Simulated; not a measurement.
# Cost against accuracy in the optics of PbF4 (model structure)

Settings are changed, step by step, from a base run on PbF4 (model structure). The cell was made here by substitution or stacking, whether or not such a phase is known.

Method: DFT, PBE, plane-wave PAW, default files, scalar-relativistic, independent-particle optical response without local fields.

## Step 1: Set-up

The cell holds 5 atoms: 1 Pb and 4 F. Its edges and angles: a = 4.120 Å, b = 5.826 Å, c = 31.447 Å, α = 90.0°, β = 90.0°, γ = 45.0°. All Sn replaced by Pb in a single layer of SnF4. Vacuum lies along c. The height across the vacuum is the one that the program set for its solve, not the one typed.

## Step 2: Relaxation

Spectra hang on bond lengths, so the cell is first brought to its minimum.

This step: DFT, PBE, plane-wave PAW, default files, scalar-relativistic, relaxation.

Input file input.yaml:

```yaml
crystal:
  lattice:
    - [4.11952316, 0.0, 0.0]
    - [4.11952316, 4.11952316, 0.0]
    - [0.0, 0.0, 19.75882]
  atoms:
    - { symbol: Pb, position: [0.0, 0.0, 0.5] }
    - { symbol: F, position: [0.5, 0.5, 0.5] }
    - { symbol: F, position: [0.5, 0.0, 0.5] }
    - { symbol: F, position: [0.0, 0.0, 0.59675033] }
    - { symbol: F, position: [0.0, 0.0, 0.40324967] }
  periodic: [true, true, false]
kpoints:
  mp_grid: { grid: [9, 9, 1] }
scf:
  occupations: { method: fermi_dirac, width: 0.05 }
hamiltonian:
  xc: pbe
  pseudopotentials: { kind: paw }
output:
  forces: true
  stress: true
relax:
  f_tol: 0.02
  max_steps: 50
  cell: {}
```

On the command line:

```sh
> dft run input.yaml --threads 4 --pin off --max-ram 8192MiB --backend cpu --events-out ev --progress --plain --runs-dir out
```

Numbers of over 12 decimals in the logs are rounded to 6 here.

Log:

```text
[...]
cell:  # Å, volume = 604.7466 Å³
    - [4.385300, 0, 0.0]
    - [4.385300, 4.385300, 0.0]
    - [0.0, 0.0, 31.446689]
  atoms:
    - { symbol: Pb, position: [0, 0, 0.314164] }
    - { symbol: F, position: [0.500000, 0.500000, 0.314164] }
    - { symbol: F, position: [0.500000, 0, 0.314164] }
    - { symbol: F, position: [0, 0, 0.377122] }
    - { symbol: F, position: [0, 0, 0.251206] }
[key lines of the parts left out:]
SCF converged after 8 iterations
Free energy (F): -15137.866140 eV
Fermi energy:    -9.124147 eV
P = ½ c Tr σ = 0.0401 N/m
```

Run time: 23 s. Hardware: 4 threads of Intel Xeon Platinum 8488C (Sapphire Rapids), shared host; peak memory 1.1 GiB; 87 s of CPU time.

With the open boundary the program solves in a cell lengthened to 31.4 Å along the normal; volumes below are of that cell.

The steps of the relaxation:

```csv
step,energy less that of the first step (eV),largest force component (eV/Å),volume (Å³)
1,0.0000,1.9058,533.67
2,-0.5051,0.1369,578.54
3,-0.5211,0.0165,590.53
4,-0.5205,0.0007,593.03
5*,-0.5985,0.0044,593.03
6,-0.6031,0.0062,601.98
7,-0.6016,0.0217,605.14
8,-0.6019,0.0006,604.75
9*,-0.6093,0.0015,604.75
```

Relaxation steps marked * repeat the geometry before them on a plane-wave basis chosen anew for their cell, so energy and pressure can jump there.

Forces are held to the 16 operations that the run works with; a distortion that breaks them can't arise in this run.

```csv
cell as run,before,after,change
a (Å),4.120,4.385,+6.5 %
b (Å),5.826,6.202,+6.5 %
```

The atoms that moved most (Å, along periodic axes as changes of fractional coordinates times the final cell, across vacuum about the mean position):

```csv
atom,dx,dy,dz,length
F5,0.000,0.000,-0.068,0.068
F4,0.000,0.000,0.068,0.068
```

The relaxed structure:

```cif
data_structure
_symmetry_space_group_name_H-M 'P 1'
_symmetry_Int_Tables_number 1
_cell_length_a 4.3853
_cell_length_b 6.2018
_cell_length_c 31.4467
_cell_angle_alpha 90.000
_cell_angle_beta 90.000
_cell_angle_gamma 45.000
_cell_volume 604.75
loop_
_atom_site_label
_atom_site_type_symbol
_atom_site_fract_x
_atom_site_fract_y
_atom_site_fract_z
_atom_site_occupancy
Pb1 Pb 0.00000 0.00000 0.31416 1
F2 F 0.50000 0.50000 0.31416 1
F3 F 0.50000 0.00000 0.31416 1
F4 F 0.00000 0.00000 0.37712 1
F5 F 0.00000 0.00000 0.25121 1
```

The relaxation ends with a largest force component of 0.0015 eV/Å.

## Step 3: Spectrum

The spectrum is a sum over vertical transitions between filled and empty bands at the fixed density, so many empty bands are needed.

This step: DFT, PBE, plane-wave PAW, default files, scalar-relativistic, independent-particle optical response without local fields.

Input file input.yaml:

```yaml
crystal:
  lattice:
    - [4.3852995065, 0.0, 0.0]
    - [4.3852995065, 4.3852995065, 0.0]
    - [0.0, 0.0, 18.96]
  atoms:
    - { symbol: Pb, position: [0.0, 0.0, 0.5] }
    - { symbol: F, position: [0.5, 0.5, 0.5] }
    - { symbol: F, position: [0.5, 0.0, 0.5] }
    - { symbol: F, position: [0.0, 0.0, 0.6044207312] }
    - { symbol: F, position: [0.0, 0.0, 0.3955792688] }
kpoints:
  mp_grid: { grid: [9, 9, 1] }
scf:
  occupations: { method: fixed }
hamiltonian:
  xc: pbe
  pseudopotentials: { kind: paw }
output:
  optics:
    e_range: [0, 15]
    de: 0.05
    sigma: 0.15
    nscf_kmesh: { grid: [12, 12, 1] }
    bands: { spectra_wanted_up_to: 15 }
```

Log:

```text
[...]
Crystal: 5 atoms, lattice volume = 364.617 Å³
Basis set: ecut = 420 eV, 7215 PW (Γ)
Bands: 26, of which v1, the nominal top of the filled ones, is band 21 counted from 1 (20 counted from 0)
[...]
k-points: 15 of 81
[...]
SCF 1 converged in 9 iterations: F = -15137.866480 eV  dr2 = 3.03e-12
[...]
SCF converged after 9 iterations
Free energy (F): -15137.866480 eV
[...]
Fermi energy:    -8.029708 eV
[...]
(head of the table of spectra)
# eps_inf(xx yy zz) = 1.436692 1.436692 1.599467
# eps_inf_bands = all
# eps_inf_summed_bands(xx yy zz) = 1.371200 1.371200 1.533584
# eps_inf_completed(xx yy zz) = 1.436692 1.436692 1.599467
# k_sum = mesh_cells
# eps2_relative_error = 0.0007
# eps_inf_relative_error = 0.0047
# f_sum_n_eff(xx yy zz) = 11.481231 11.481231 11.465863 of n_electrons = 42.000000
# f_sum_n_eff_momentum_only(xx yy zz) = 9.204675 9.204675 9.807339
# n_bands = 59
# n_bands_set_by = photon_energy
# valid_up_to_ev = 20.012054
# evaluated_top_ev = 42.750000
# all_electron_strengths = true
# band_completion = completed
# lanczos_steps = 10
# wanted_up_to_ev = 15.000000
# change_inside_cells = 0.0007 (estimated)
```

It took 18 s on 4 threads; peak memory 1.3 GiB.

This step gave:

| Property | Result |
| --- | --- |
| static polarisability along x | 0.6589 Å |
| onset (0.5 % absorbance, or the direct gap if higher) | 3.030 eV |
| strongest absorbance peak | 9.127 eV |
| peak absorbance | 5.790 % |
| least direct gap on the mesh | 2.757 eV |
| bands summed | 59 |
| spectra valid up to | 20.01 eV |
| program's estimate of the k-sum error in Im epsilon | 0.07 % |
| electrons in the f-sum | 11.48 |

The absorbance of the free sheet, E ∥ x or y by photon energy; read off at these points:

```csv
photon energy (eV),"absorbance of the free sheet, E ∥ x or y (%)"
2.500,1.0e-4
2.750,0.0633
3.000,0.477
3.250,0.558
3.500,1.03
3.750,1.54
4.000,1.88
4.250,2.38
4.500,1.79
4.750,1.69
5.000,2.84
5.250,1.19
5.500,0.465
5.750,0.371
6.000,3.41
6.150,4.54
6.250,3.86
6.500,1.94
6.750,1.30
7.000,0.948
7.250,0.682
7.500,0.145
7.750,0.0298
8.000,0.0263
8.250,0.0227
8.500,0.0196
8.750,0.370
9.000,4.29
9.150,5.75
9.250,4.87
9.500,3.77
9.750,4.50
9.850,4.59
10.000,4.29
10.250,3.63
10.500,3.96
10.750,3.29
11.000,2.68
11.250,1.62
11.500,2.69
11.750,2.72
12.000,3.28
12.050,3.31
12.250,3.14
12.500,2.28
12.750,2.19
13.000,2.69
13.250,2.50
13.500,2.11
13.750,2.49
14.000,1.65
14.250,2.95
14.400,3.53
14.500,3.39
14.750,3.03
15.000,2.69
```

## Step 4: Biaxial strain, x -4.0 %, y -4.0 %

Deforming the cell changes overlaps and with them gaps and oscillator strengths.

Edit input.yaml of step 3 so:

```diff
@@ -2,4 +2,4 @@
   lattice:
-    - [4.3852995065, 0.0, 0.0]
-    - [4.3852995065, 4.3852995065, 0.0]
+    - [4.2098875262, 0.0, 0.0]
+    - [4.2098875262, 4.2098875262, 0.0]
     - [0.0, 0.0, 18.96]
```

Log:

```text
[...]
Crystal: 5 atoms, lattice volume = 336.031 Å³
Basis set: ecut = 420 eV, 6507 PW (Γ)
Bands: 26, of which v1, the nominal top of the filled ones, is band 21 counted from 1 (20 counted from 0)
[...]
k-points: 15 of 81
[...]
SCF 1 converged in 9 iterations: F = -15137.675200 eV  dr2 = 4.37e-12
[...]
SCF converged after 9 iterations
Free energy (F): -15137.675200 eV
[...]
Fermi energy:    -7.818491 eV
[...]
(head of the table of spectra)
# eps_inf(xx yy zz) = 1.422987 1.422987 1.593576
# eps_inf_bands = all
# eps_inf_summed_bands(xx yy zz) = 1.352899 1.352899 1.524395
# eps_inf_completed(xx yy zz) = 1.422987 1.422987 1.593576
# k_sum = mesh_cells
# eps2_relative_error = 0.0008
# eps_inf_relative_error = 0.0053
# f_sum_n_eff(xx yy zz) = 11.678304 11.678304 11.760582 of n_electrons = 42.000000
# f_sum_n_eff_momentum_only(xx yy zz) = 9.295842 9.295842 9.948432
# n_bands = 58
# n_bands_set_by = photon_energy
# valid_up_to_ev = 20.304668
# evaluated_top_ev = 44.200000
# all_electron_strengths = true
# band_completion = completed
# lanczos_steps = 10
# wanted_up_to_ev = 15.000000
# change_inside_cells = 0.0011 (estimated)
```

Run time: 17 s. Hardware: 4 threads; peak memory 1.3 GiB; 64 s of CPU time.

This step gave:

```
static polarisability along x                         : 0.6382 Å
onset (0.5 % absorbance, or the direct gap if higher) : 3.746 eV
strongest absorbance peak                             : 4.747 eV
peak absorbance                                       : 5.140 %
least direct gap on the mesh                          : 2.895 eV
bands summed                                          : 58
spectra valid up to                                   : 20.30 eV
program's estimate of the k-sum error in Im epsilon   : 0.08 %
electrons in the f-sum                                : 11.68
```

The atoms keep their fractional positions in the strained cell; they aren't relaxed.

The runs together. Table of absorbance of the free sheet by photon energy; read off at these points:

```csv
photon energy (eV),base run (%),"biaxial strain, x -4.0 %, y -4.0 % (%)"
2.500,1.0e-4,0
2.750,0.0633,0.00152
3.000,0.477,0.176
3.250,0.558,0.483
3.500,1.03,0.491
3.750,1.54,0.500
4.000,1.88,0.524
4.250,2.38,0.609
4.500,1.79,2.04
4.750,1.69,5.14
5.000,2.84,2.79
5.250,1.19,1.30
5.500,0.465,1.43
5.750,0.371,1.21
6.000,3.41,0.513
6.150,4.54,0.323
6.250,3.86,0.241
6.500,1.94,0.118
6.750,1.30,0.900
7.000,0.948,4.24
7.250,0.682,3.39
7.500,0.145,2.14
7.750,0.0298,1.44
8.000,0.0263,1.07
8.250,0.0227,0.837
8.500,0.0196,0.666
8.750,0.370,0.324
9.000,4.29,0.164
9.150,5.75,1.10
9.250,4.87,2.79
9.450,3.74,5.01
9.500,3.77,4.83
9.750,4.50,3.60
9.850,4.59,3.37
10.000,4.29,3.05
10.250,3.63,3.33
10.500,3.96,3.96
10.750,3.29,3.80
11.000,2.68,4.04
11.250,1.62,3.39
11.500,2.69,2.00
11.750,2.72,2.75
12.000,3.28,3.78
12.050,3.31,3.84
12.250,3.14,4.20
12.500,2.28,3.24
12.750,2.19,2.86
13.000,2.69,2.99
13.250,2.50,2.41
13.500,2.11,3.55
13.750,2.49,4.02
14.000,1.65,3.20
14.250,2.95,2.62
14.400,3.53,2.74
14.500,3.39,2.70
14.750,3.03,2.33
15.000,2.69,3.29
```

The static polarisability goes from 0.659 to 0.638 Å, the least direct gap goes from 2.76 to 2.90 eV, the onset goes from 3.03 to 3.75 eV and the strongest peak, at 9.13 eV before, now lies at 4.75 eV, at about the same cost.

## Step 5: Open boundary along the normal

A sheet's results per area should not hang on the cell's height; this step tests that.

Edit input.yaml of step 4 so:

```diff
@@ -2,4 +2,4 @@
   lattice:
-    - [4.2098875262, 0.0, 0.0]
-    - [4.2098875262, 4.2098875262, 0.0]
+    - [4.3852995065, 0.0, 0.0]
+    - [4.3852995065, 4.3852995065, 0.0]
     - [0.0, 0.0, 18.96]
@@ -11,2 +11,3 @@
     - { symbol: F, position: [0.0, 0.0, 0.3955792688] }
+  periodic: [true, true, false]
 kpoints:
```

Log:

```text
[...]
Crystal: 5 atoms, lattice volume = 609.989 Å³
Basis set: ecut = 420 eV, 11995 PW (Γ)
Bands: 26, of which v1, the nominal top of the filled ones, is band 21 counted from 1 (20 counted from 0)
[...]
k-points: 15 of 81
[...]
SCF 1 converged in 10 iterations: F = -15137.866414 eV  dr2 = 4.13e-13
[...]
SCF converged after 10 iterations
Free energy (F): -15137.866414 eV
[...]
Fermi energy:    -10.509694 eV
[...]
(head of the table of spectra)
# eps_inf(xx yy zz) = 1.261137 1.261137 1.358394
# eps_inf_bands = all
# eps_inf_summed_bands(xx yy zz) = 1.219593 1.219593 1.317325
# eps_inf_completed(xx yy zz) = 1.261137 1.261137 1.358394
# k_sum = mesh_cells
# eps2_relative_error = 0.0008
# eps_inf_relative_error = 0.0064
# f_sum_n_eff(xx yy zz) = 10.906421 10.906421 11.038165 of n_electrons = 42.000000
# f_sum_n_eff_momentum_only(xx yy zz) = 8.788510 8.788510 9.530045
# n_bands = 71
# n_bands_set_by = photon_energy
# valid_up_to_ev = 19.313350
# evaluated_top_ev = 42.500000
# all_electron_strengths = true
# band_completion = completed
# lanczos_steps = 9
# wanted_up_to_ev = 15.000000
# change_inside_cells = 0.0008 (estimated)
```

The job ended after 35 s (4 threads; peak memory 1.9 GiB).

Read-outs, printed or worked out from the files:

| Item | Value |
| --- | --- |
| static polarisability along x | 0.6591 Å |
| onset (0.5 % absorbance, or the direct gap if higher) | 3.030 eV |
| strongest absorbance peak | 9.127 eV |
| peak absorbance | 5.791 % |
| least direct gap on the mesh | 2.757 eV |
| bands summed | 71 |
| spectra valid up to | 19.31 eV |
| electrons in the f-sum | 10.91 |

The runs together. Absorbance of the free sheet against photon energy; read off at these points:

```csv
photon energy (eV),base run (%),open boundary along the normal (%)
2.500,1.0e-4,1.0e-4
2.750,0.0633,0.0633
3.000,0.477,0.477
3.250,0.558,0.558
3.500,1.03,1.03
3.750,1.54,1.54
4.000,1.88,1.88
4.250,2.38,2.38
4.500,1.79,1.78
4.750,1.69,1.69
5.000,2.84,2.84
5.250,1.19,1.19
5.500,0.465,0.465
5.750,0.371,0.371
6.000,3.41,3.41
6.150,4.54,4.54
6.250,3.86,3.85
6.500,1.94,1.94
6.750,1.30,1.30
7.000,0.948,0.948
7.250,0.682,0.682
7.500,0.145,0.145
7.750,0.0298,0.0298
8.000,0.0263,0.0263
8.250,0.0227,0.0227
8.500,0.0196,0.0196
8.750,0.370,0.371
9.000,4.29,4.29
9.150,5.75,5.75
9.250,4.87,4.87
9.500,3.77,3.77
9.750,4.50,4.50
9.850,4.59,4.58
10.000,4.29,4.29
10.250,3.63,3.62
10.500,3.96,3.97
10.750,3.29,3.29
11.000,2.68,2.75
11.250,1.62,1.61
11.500,2.69,2.53
11.750,2.72,2.79
12.000,3.28,3.37
12.050,3.31,3.44
12.250,3.14,3.16
12.500,2.28,2.17
12.750,2.19,2.11
13.000,2.69,2.74
13.250,2.50,2.53
13.500,2.11,2.16
13.750,2.49,2.33
14.000,1.65,2.41
14.250,2.95,2.51
14.400,3.53,2.63
14.500,3.39,2.74
14.750,3.03,3.25
15.000,2.69,2.92
```

The static polarisability stays at 0.659 Å, the least direct gap stays at 2.76 eV, the onset stays at 3.03 eV and the strongest peak stays at 9.13 eV, at 2.0 times the base run's time.

## Step 6: Runs side by side

Times are for 4 threads of Intel Xeon Platinum 8488C (Sapphire Rapids), shared host. The runs compared:

```csv
no.,run,strongest absorbance peak (eV),"onset (0.5 % absorbance, or the direct gap if higher) (eV)",static polarisability along x (Å),least direct gap on the mesh (eV),time,memory (GiB)
1,spectrum,9.127,3.030,0.6589,2.757,18 s,1.3
2,"biaxial strain, x -4.0 %, y -4.0 %",4.747,3.746,0.6382,2.895,17 s,1.3
3,open boundary along the normal,9.127,3.030,0.6591,2.757,35 s,1.9
```

## Step 7: Summary of results

- static polarisability along x: 0.659 Å
- onset (0.5 % absorbance, or the direct gap if higher): 3.03 eV
- strongest absorbance peak: 9.13 eV
- peak absorbance: 5.79 %

**Reading.** The static polarisability moves most in “biaxial strain, x -4.0 %, y -4.0 %” (-3 %). It changes by under 1 % in “open boundary along the normal”. In the base run the highest peak of the absorbance is 5.8 % of normally incident light, at 9.13 eV (E ∥ x, up to 15 eV). Excitons and phonon-assisted transitions are missing, and so are local fields; PBE gaps are as a rule too small, which pulls the onset down and the polarisability up, while the missing spin-orbit coupling works the other way with such heavy atoms. In the base run ε includes the program's bounded estimate of what the bands above those summed add. Spin-orbit coupling is left out although heavy atoms are present. In the base run the cell is 19.0 Å high, and the in-plane polarisability is (ε − 1) times that height over 4π; a run in another cell uses its own height.

[Logs are printed without paths, hosts, clocks, repeated set-up lines and the standing remarks that a program may print on its own settings, such as how far it seeks lower states.]

[Hosts, paths, dates, database ids (printed as entryN), source tags and the programs' standing remarks are cut or masked in the printed files.]
